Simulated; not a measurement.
# GdCo2B2: which magnetic order is lowest

Aim: find out whether GdCo2B2 carries moments, and which collinear order costs least.

Method: LDA with U = 6 eV on Gd f; plane-wave spin-polarised DFT, collinear, default PAW files, self-consistent single point.

The database entry behind the starting cell has ideal inner coordinates that were not refined, so it need not match the best structure at ambient conditions.

## Step 1: Starting point

It takes space group I4/mmm (No. 139, tetragonal). The conventional cell has a = 3.573 Å, b = 3.573 Å, c = 9.540 Å, α = 90.00°, β = 90.00°, γ = 90.00°. Nearest to Gd lie 8 B at 2.79 Å and 8 Co at 2.98 Å. Nearest to Co lie 4 B at 2.15 Å and 4 Co at 2.53 Å and 4 Gd at 2.98 Å. Nearest to B lie 4 Co at 2.15 Å and 1 B at 2.38 Å and 4 Gd at 2.79 Å. Farther neighbours are not listed.

As a file:

```cif
data_structure
_symmetry_space_group_name_H-M 'I4/mmm'
_symmetry_Int_Tables_number 139
_cell_length_a 3.5730
_cell_length_b 3.5730
_cell_length_c 9.5400
_cell_angle_alpha 90.000
_cell_angle_beta 90.000
_cell_angle_gamma 90.000
_cell_volume 121.79
loop_
_atom_site_label
_atom_site_type_symbol
_atom_site_symmetry_multiplicity
_atom_site_Wyckoff_symbol
_atom_site_fract_x
_atom_site_fract_y
_atom_site_fract_z
_atom_site_occupancy
Gd1 Gd 2 a 0.00000 0.00000 0.00000 1
Co1 Co 4 d 0.00000 0.50000 0.25000 1
B1 B 4 e 0.00000 0.00000 0.37500 1
```

## Step 2: Order 1, typed as ferro +++

A self-consistent run from these starting moments shows which magnetic state they lead to.

All moments start parallel, the simplest order.

Input file input.yaml:

```yaml
crystal:
  lattice:
    - [-1.7865, 1.7865, 4.77]
    - [1.7865, -1.7865, 4.77]
    - [1.7865, 1.7865, -4.77]
  atoms:
    - { symbol: Gd, position: [0.0, 0.0, 0.0], spin: 7.0 }
    - { symbol: Co, position: [0.75, 0.25, 0.5], spin: 2.0 }
    - { symbol: Co, position: [0.25, 0.75, 0.5], spin: 2.0 }
    - { symbol: B, position: [0.375, 0.375, 0.0] }
    - { symbol: B, position: [0.625, 0.625, 0.0] }
magnetization:
  spin_polarized: true
kpoints:
  mp_grid: { grid: [16, 16, 16] }
hamiltonian:
  xc: lda
  hubbard:
    sites: [{ species: Gd, l: f, u_eff: 6.0 }]
    projectors: ortho-atomic
scf:
  occupations: { method: fermi_dirac, width: 0.1 }
  lower_state_search: "off"
checkpoint:
  write: ground.run
  compress: false
  write_wavefunctions: false
  write_every: 100000
```

The run is started by

```sh
$ dft run input.yaml --threads 4 --pin off --max-ram 8192MiB --backend cpu --events-out ev --progress --plain --runs-dir out
```

Numbers of over 12 decimals in the logs are rounded to 6 here.

The program printed:

```text
basis.fft_grid_basis auto: the FFT boxes are laid along the combinations [[1, 0, 1], [0, 1, 1], [0, 0, 1]] of the cell's own vectors, 3.573, 3.573 and 5.398 Å long. The dense box has 24×24×40 points. Along the cell's own vectors, as sized, it would have 40×40×40, 2.78 times as many. Of the 16 symmetry operations that the crystal satisfies within crystal.symmetry.tolerance (time reversal apart; of a slab, those that k [...]
Engine: dft, aarch64-unknown-linux-gnu
Pseudopotentials: kind: paw
Pseudopotential: Gd, paw, valence charge 18, recommended cutoff 420 eV (normal), Gd.paw
Pseudopotential: Co, paw, valence charge 17, recommended cutoff 420 eV (normal), Co.paw
Pseudopotential: B, paw, valence charge 3, recommended cutoff 420 eV (normal), B.paw
Functional definition: SPW92
  exchange = slater_x
  correlation = pw_c
Crystal: 5 atoms, lattice volume = 60.895 Å³
Basis set: ecut = 420 eV, 1159 PW (Γ), FFT grids on a1+a3, a2+a3, a3
Bands: 42, of which v1, the nominal top of the filled ones, is band 29 counted from 1 (28 counted from 0)
Symmetry: 16 space group operations
Space group: I4/mmm (ITA 139), of the structure as read, at distance tolerance 3.9e-5 Å
Magnetic group: BNS 139.531 (UNI 1191), of the structure as read, at distance tolerance 3.9e-5 Å
k-points: 349 of 4096
Non-local potential: Gd, projectors of the file, l = 0: 3, l = 1: 2, l = 2: 2, l = 3: 3
Non-local potential: Co, projectors of the file, l = 0: 3, l = 1: 2, l = 2: 3, l = 3: 1
Non-local potential: B, projectors of the file, l = 0: 2, l = 1: 2, l = 2: 1
PAW form: soft (Blöchl's): semilocal exchange-correlation on the pseudo side does not see the compensation charge
PAW frozen core: Gd, regenerated for the run's functional, and the local potential with it (the file was generated under x = pbe(κ = 0.804, μ = 0.219515), c = pbe(β = 0.066725))
PAW frozen core: Co, regenerated for the run's functional, and the local potential with it (the file was generated under x = pbe(κ = 0.804, μ = 0.219515), c = pbe(β = 0.066725))
PAW frozen core: B, regenerated for the run's functional, and the local potential with it (the file was generated under x = pbe(κ = 0.804, μ = 0.219515), c = pbe(β = 0.066725))
PAW one-centre angular grid: Gd, 590 points (default); XC on 64 Gauss nodes
PAW one-centre angular grid: Co, 590 points (default); XC on 64 Gauss nodes
PAW one-centre angular grid: B, 110 points (default); XC on 64 Gauss nodes
Initial density: superposition of atomic densities (chi_scale 0.1, normalization cell, long waves kept (reshape's long-wave potential 0.00 eV rms))
Starting moments: Σ|m| = 11 μB on 3 of 5 sites
Initial wavefunctions: pseudopotential atomic-orbital guess
Functional: x = slater, c = lda
SCF iter   1: F=—  HF=-19554.095884 eV  |F-HF|=—  |Δ(HF+E_count)|=         —  Δρ=2.53e-1 (↑2.53e-1 ↓2.45e-1)  dr2=4.23e1  dr2_m=2.22e1  M=10.120 μB ∫|m|=10.461 μB  β_m=0.30  ethr=3.10e-3  ⟨swp⟩=5.7  Hψ=105163  notcnv=0  defer=105
preconditioner: auto → Kerker (q_TF=auto, 2.706 Å⁻¹)  [metal: Δε(μ)=0.001 eV  Ē_g=10.034 eV  σ=0.100 eV  W_gap=0.00  n_scr=24 (ndim 8)  ℏωp=30.1 eV  f_vac=0.000  D(μ)=4.51/eV (n_scr^D=44)]
spin=Collinear: Kerker preconditioning applied to the charge; magnetization (m = ρ↑ − ρ↓) channel mixes plain (no charge-response kernel on spin).
SCF iter   2: F=—  HF=-19553.052210 eV  |F-HF|=—  |Δ(HF+E_count)|=    1.04e0  Δρ=2.37e-1 (↑1.32e-1 ↓2.37e-1)  dr2=1.52e1  dr2_m=1.60e1  M=8.242 μB ∫|m|=8.559 μB  β_m=0.30  ethr=3.10e-3  ⟨swp⟩=3.0  Hψ=72636  notcnv=0  defer=1040
SCF iter   3: F=—  HF=-19552.829648 eV  |F-HF|=—  |Δ(HF+E_count)|=   2.23e-1  Δρ=1.18e-1 (↑1.14e-1 ↓1.18e-1)  dr2=6.80e-1  dr2_m=7.29e0  M=8.556 μB ∫|m|=8.915 μB  β_m=0.30  ethr=3.10e-3  ⟨swp⟩=3.1  Hψ=60909  notcnv=0  defer=2077
SCF iter   4: F=—  HF=-19553.368517 eV  |F-HF|=—  |Δ(HF+E_count)|=   5.39e-1  Δρ=1.16e-1 (↑7.91e-2 ↓1.16e-1)  dr2=2.21e0  dr2_m=4.96e0  M=8.067 μB ∫|m|=8.410 μB  β_m=0.30  ethr=1.17e-3  ⟨swp⟩=2.2  Hψ=52312  notcnv=0  defer=2066
SCF iter   5: F=—  HF=-19553.567079 eV  |F-HF|=—  |Δ(HF+E_count)|=   1.99e-1  Δρ=7.26e-2 (↑6.51e-2 ↓7.26e-2)  dr2=1.93e-1  dr2_m=2.63e0  M=8.042 μB ∫|m|=8.364 μB  β_m=0.30  ethr=1.17e-3  ⟨swp⟩=2.6  Hψ=42005  notcnv=0  defer=2070
SCF iter   6: F=—  HF=-19553.662714 eV  |F-HF|=—  |Δ(HF+E_count)|=   9.56e-2  Δρ=5.43e-2 (↑5.43e-2 ↓4.69e-2)  dr2=4.13e-2  dr2_m=1.42e0  M=8.003 μB ∫|m|=8.303 μB  β_m=0.30  ethr=3.33e-4  ⟨swp⟩=2.7  Hψ=53033  notcnv=0  defer=2057
SCF iter   7: F=—  HF=-19553.761340 eV  |F-HF|=—  |Δ(HF+E_count)|=   9.86e-2  Δρ=4.32e-2 (↑4.32e-2 ↓3.65e-2)  dr2=2.54e-2  dr2_m=8.84e-1  M=7.882 μB ∫|m|=8.162 μB  β_m=0.30  ethr=7.12e-5  ⟨swp⟩=2.1  Hψ=46042  notcnv=0  defer=1990
SCF iter   8: F=—  HF=-19553.826278 eV  |F-HF|=—  |Δ(HF+E_count)|=   6.49e-2  Δρ=3.56e-2 (↑3.56e-2 ↓2.79e-2)  dr2=4.02e-2  dr2_m=5.59e-1  M=7.790 μB ∫|m|=8.051 μB  β_m=0.30  ethr=4.38e-5  ⟨swp⟩=2.0  Hψ=46012  notcnv=0  defer=1990
Mixer restart at iter 8: flushing history
spin-set hold released at iteration 8 (site moments contracting): the magnetisation degrees of freedom join the quasi-Newton model from the next iteration; the mixer history was flushed
SCF iter   9: F=—  HF=-19553.860051 eV  |F-HF|=—  |Δ(HF+E_count)|=   3.38e-2  Δρ=2.87e-2 (↑2.51e-2 ↓2.87e-2)  dr2=1.41e-2  dr2_m=4.03e-1  M=7.674 μB ∫|m|=7.914 μB  β_m=0.65  ethr=4.38e-5  ⟨swp⟩=1.5  Hψ=36146  notcnv=0  defer=1992
[...]
SCF iter  12: F=—  HF=-19553.943737 eV  |F-HF|=—  |Δ(HF+E_count)|=   3.69e-2  Δρ=3.73e-3 (↑3.73e-3 ↓1.16e-3)  dr2=3.22e-3  dr2_m=3.29e-3  M=7.187 μB ∫|m|=7.274 μB  β_m=0.71  ethr=2.44e-5  ⟨swp⟩=2.0  Hψ=51083  notcnv=0  defer=1887
SCF iter  13: F=—  HF=-19553.945402 eV  |F-HF|=—  |Δ(HF+E_count)|=   1.67e-3  Δρ=2.16e-3 (↑2.16e-3 ↓1.64e-3)  dr2=7.59e-3  dr2_m=9.54e-5  M=7.126 μB ∫|m|=7.323 μB  β_m=0.82  ethr=5.56e-6  ⟨swp⟩=2.2  Hψ=40752  notcnv=0  defer=1885
SCF iter  14: F=—  HF=-19553.945037 eV  |F-HF|=—  |Δ(HF+E_count)|=   3.65e-4  Δρ=7.55e-4 (↑2.87e-4 ↓7.55e-4)  dr2=6.21e-4  dr2_m=5.22e-5  M=7.110 μB ∫|m|=7.349 μB  β_m=0.69  ethr=5.56e-6  ⟨swp⟩=1.5  Hψ=30815  notcnv=0  defer=1885
SCF iter  15: F=—  HF=-19553.944982 eV  |F-HF|=—  |Δ(HF+E_count)|=   5.52e-5  Δρ=3.11e-4 (↑3.11e-4 ↓7.15e-5)  dr2=4.06e-5  dr2_m=1.31e-5  M=7.114 μB ∫|m|=7.343 μB  β_m=0.84  ethr=1.07e-6  ⟨swp⟩=1.7  Hψ=33860  notcnv=0  defer=1885
SCF iter  16: F=—  HF=-19553.944993 eV  |F-HF|=—  |Δ(HF+E_count)|=   1.06e-5  Δρ=1.34e-4 (↑1.98e-5 ↓1.34e-4)  dr2=8.61e-6  dr2_m=2.14e-6  M=7.120 μB ∫|m|=7.335 μB  β_m=0.90  ethr=7.00e-8  ⟨swp⟩=2.0  Hψ=38692  notcnv=0  defer=1885
SCF iter  17: F=—  HF=-19553.944993 eV  |F-HF|=—  |Δ(HF+E_count)|=   9.87e-8  Δρ=5.56e-5 (↑5.56e-5 ↓1.73e-5)  dr2=2.24e-6  dr2_m=2.57e-7  M=7.119 μB ∫|m|=7.337 μB  β_m=0.76  ethr=1.48e-8  ⟨swp⟩=2.2  Hψ=41923  notcnv=0  defer=1885
SCF iter  18: F=—  HF=-19553.944992 eV  |F-HF|=—  |Δ(HF+E_count)|=   8.00e-8  Δρ=1.90e-5 (↑1.90e-5 ↓1.75e-5)  dr2=7.03e-7  dr2_m=2.10e-9  M=7.118 μB ∫|m|=7.337 μB  β_m=0.80  ethr=3.87e-9  ⟨swp⟩=1.3  Hψ=28024  notcnv=0  defer=1885
iter 19 met the thresholds in force, and the SCF goes on: an eigenvalue changes by 0.60 meV, over its tolerance of 0.50 meV (output.eigenvalues, Limitations)
SCF iter  19: F=-19553.944992 eV  HF=-19553.944992 eV  |F-HF|=1.93e-8  |Δ(HF+E_count)|=   4.44e-8  Δρ=4.24e-6 (↑2.44e-6 ↓4.24e-6)  dr2=2.07e-8  dr2_m=6.63e-10  M=7.118 μB ∫|m|=7.337 μB  β_m=0.84  ethr=1.72e-10  ⟨swp⟩=2.0  Hψ=76899  notcnv=0
SCF iter  20: F=-19553.944992 eV  HF=-19553.944992 eV  |F-HF|=1.05e-9  |Δ(HF+E_count)|=   2.04e-9  Δρ=1.05e-6 (↑1.05e-6 ↓3.96e-7)  dr2=1.30e-9  dr2_m=8.69e-11  M=7.118 μB ∫|m|=7.337 μB  ethr=3.57e-11  ⟨swp⟩=1.4  Hψ=63920  notcnv=0
SCF 1 converged in 20 iterations: F = -19553.944992 eV  dr2 = 1.30e-9
  greatest PAW one-centre occupation: 1.001 electrons in one spin orbital (limit 2), on the Co atom at site 2 (counted from 0), in its partial waves of l = 1
SCF converged after 20 iterations
an eigenvalue changed by more than its tolerance at an iteration that met the thresholds in force, so the SCF went on 1 time: the last check found none over its tolerance
Magnetization: 7.1184 μB (32.5592 up, 25.4408 down)
Absolute magnetization: 7.3376 μB (∫|ρ↑−ρ↓|, with the PAW one-centre terms)
Spin contamination: 0.1299 ħ² per cell (⟨S²⟩ above its minimum at these occupations)
Per-site moments (μB) at R_I (Å): [(7.022641, 1.152435), (-0.047440, 0.886025), (-0.047440, 0.886025), (-0.00339016, 0.886025), (-0.00339016, 0.886025)]
Free energy (F): -19553.944992 eV
Harris-Foulkes:  -19553.944992 eV  (|F-HF|=1.05e-9)
Internal energy: -19553.844250 eV  (E = F + TS)
E sigma→0 (E₀):  -19553.894621 eV
Entropy (-TS):   -0.100742 eV (-20.148 meV/atom)
Fermi energy:    15.077764 eV
--- Per-component energies (eV) ---
  E_band       = -528.068226
  E_kinetic    = 1408.158939
  E_local      = -8986.335153  (includes V_loc(G=0)·N_el)
  E_nonlocal   = 1228.118084
  E_hartree    = 3834.254868
  E_xc         = -612.531652
  E_vxc        = -740.441726  (∫ρ·V_xc dr)
  E_hubbard    = 0.141630  (on-site DFT+U / exact-exchange correction)
  E_vhub       = -20.806219  (the Hubbard potential's part of the band-sum identity)
  E_paw        = -9289.843732  (= ΣΔE_a)
  E_vpaw       = -1085.275591  (= ΣTr[D̂ρ^β])
  E_aug_tail   = 0.000006  (compensation charges beyond the density's cutoff)
  E_ewald      = -7138.014442
  E_core_change = 2.207203  (= ΣΔE_core)
  E_smearing   = -0.100742  (= −TS)
  E_closure    = 0.000000  (closes the sum)
  Σ components = -19553.944992   (vs F -19553.944992, Δ=0.00e0)
Occupation matrices written to <dir>
```

Wall time 40 s (4 threads of Arm Neoverse V2, shared host); peak memory 1.6 GiB.

Site moment by atom:

| atom | site moment (μB) |
| --- | --- |
| Gd1 | 7.02 |
| Co2 | -0.05 |
| Co3 | -0.05 |
| B4 | 0.00 |
| B5 | 0.00 |

The run ends ferromagnetic, with moments up to 7.02 μB; some typed moments fell under 0.15 μB.

## Step 3: Start 2: ferri ++−

Now an order with opposed moments, at the same cutoff and smearing.

Changes to input.yaml since step 2:

```diff
@@ -8,3 +8,3 @@
     - { symbol: Co, position: [0.75, 0.25, 0.5], spin: 2.0 }
-    - { symbol: Co, position: [0.25, 0.75, 0.5], spin: 2.0 }
+    - { symbol: Co, position: [0.25, 0.75, 0.5], spin: -2.0 }
     - { symbol: B, position: [0.375, 0.375, 0.0] }
```

The program printed:

```text
[...]
Crystal: 5 atoms, lattice volume = 60.895 Å³
Basis set: ecut = 420 eV, 1159 PW (Γ), FFT grids on a1+a3, a2+a3, a3
Bands: 42, of which v1, the nominal top of the filled ones, is band 29 counted from 1 (28 counted from 0)
Symmetry: 8 space group operations
[...]
k-points: 349 of 4096 (time reversal used)
[...]
Starting moments: Σ|m| = 11 μB on 3 of 5 sites
[...]
SCF iter   1: F=—  HF=-19554.153957 eV  |F-HF|=—  |Δ(HF+E_count)|=         —  Δρ=2.61e-1 (↑2.29e-1 ↓2.61e-1)  dr2=3.84e1  dr2_m=2.22e1  M=7.513 μB ∫|m|=10.380 μB  β_m=0.30  ethr=3.10e-3  ⟨swp⟩=5.8  Hψ=103702  notcnv=0  defer=222
[...]
SCF iter  20: F=-19553.944992 eV  HF=-19553.944992 eV  |F-HF|=7.24e-9  |Δ(HF+E_count)|=   5.55e-8  Δρ=5.81e-6 (↑5.81e-6 ↓3.07e-6)  dr2=6.85e-9  dr2_m=9.61e-9  M=7.118 μB ∫|m|=7.337 μB  ethr=1.72e-10  ⟨swp⟩=2.2  Hψ=75269  notcnv=0
SCF 1 converged in 20 iterations: F = -19553.944992 eV  dr2 = 6.85e-9
[...]
SCF converged after 20 iterations
Magnetization: 7.1185 μB (32.5592 up, 25.4408 down)
Absolute magnetization: 7.3374 μB (∫|ρ↑−ρ↓|, with the PAW one-centre terms)
[...]
Per-site moments (μB) at R_I (Å): [(7.022635, 1.152435), (-0.047389, 0.886025), (-0.047355, 0.886025), (-0.00340019, 0.886025), (-0.00340019, 0.886025)]
Free energy (F): -19553.944992 eV
[...]
Internal energy: -19553.844249 eV  (E = F + TS)
E sigma→0 (E₀):  -19553.894621 eV
Entropy (-TS):   -0.100743 eV (-20.149 meV/atom)
Fermi energy:    15.077768 eV
[...]
Occupation matrices written to <dir>
```

Run time: 71 s. Hardware: 4 threads; peak memory 1.6 GiB; 4.6 min of CPU time.

Site moment by atom:

```csv
atom,site moment (μB)
Gd1,7.02
Co2,-0.05
Co3,-0.05
B4,0.00
B5,0.00
```

The run ends ferromagnetic, with moments up to 7.02 μB; some typed moments fell under 0.15 μB.

## Step 4: Start 3: antiferro q=(1/2,1/2,1/2) +−+−+−

Wavevectors q are in fractions of the reciprocal vectors of the first cell as typed.

This order needs a doubled cell of 10 atoms.

input.yaml, the sections that differ from step 3:

```yaml
crystal:
  lattice:
    - [-3.573, 3.573, 9.54]
    - [0.0, 0.0, 9.54]
    - [0.0, 3.573, 0.0]
  atoms:
    - { symbol: Gd, position: [0.0, 0.0, 0.0], spin: 7.0 }
    - { symbol: Gd, position: [0.5, 0.0, 0.0], spin: -7.0 }
    - { symbol: Co, position: [0.0, 0.25, 0.5], spin: 2.0 }
    - { symbol: Co, position: [0.5, 0.25, 0.5], spin: -2.0 }
    - { symbol: Co, position: [0.5, 0.75, 0.5], spin: 2.0 }
    - { symbol: Co, position: [0.0, 0.75, 0.5], spin: -2.0 }
    - { symbol: B, position: [0.0, 0.375, 0.0] }
    - { symbol: B, position: [0.5, 0.375, 0.0] }
    - { symbol: B, position: [0.0, 0.625, 0.0] }
    - { symbol: B, position: [0.5, 0.625, 0.0] }
kpoints:
  mp_grid: { grid: [8, 16, 16] }
# magnetization, hamiltonian, scf, checkpoint: as in step 3
```

The program printed:

```text
[...]
Crystal: 10 atoms, lattice volume = 121.791 Å³
Basis set: ecut = 420 eV, 2355 PW (Γ), FFT grids on a1−a2−a3, a2, a3
Bands: 83, of which v1, the nominal top of the filled ones, is band 58 counted from 1 (57 counted from 0)
Symmetry: 8 space group operations
[...]
k-points: 205 of 2048 (time reversal used)
[...]
Free energy (F): -39107.875586 eV
[...]
Internal energy: -39107.672753 eV  (E = F + TS)
E sigma→0 (E₀):  -39107.774169 eV
Entropy (-TS):   -0.202833 eV (-20.283 meV/atom)
Fermi energy:    15.082135 eV
[...]
Occupation matrices written to <dir>
[key lines of the parts left out:]
SCF converged after 19 iterations
Magnetization: 0.0000 μB (58.0000 up, 58.0000 down)
```

The job ended after 99 s (4 threads; peak memory 2.9 GiB).

Site moment by atom:

```
atom  site moment (μB)
 Gd1              7.00
 Gd2             -7.00
 Co3              0.00
 Co4              0.00
 Co5              0.00
 Co6              0.00
  B7              0.01
  B8             -0.01
  B9              0.01
 B10             -0.01
```

The run ends antiferromagnetic, with moments up to 7.00 μB; some typed moments fell under 0.15 μB, 1.44 meV an atom above the first run in free energy.

(Continued in part 2 of 2.)

[Logs and program files are shortened in this print: banners, set-up blocks, solver, clock and traceback lines can be left out without a mark of their own.]

[Logs are printed without paths, hosts, clocks, repeated set-up lines and the standing remarks that a program may print on its own settings, such as how far it seeks lower states.]

[Hosts, paths, dates, database ids (printed as entryN), source tags and the programs' standing remarks are cut or masked in the printed files.]

[Where a cell is said to come from a database of computed structures, the database is the Materials Project.]
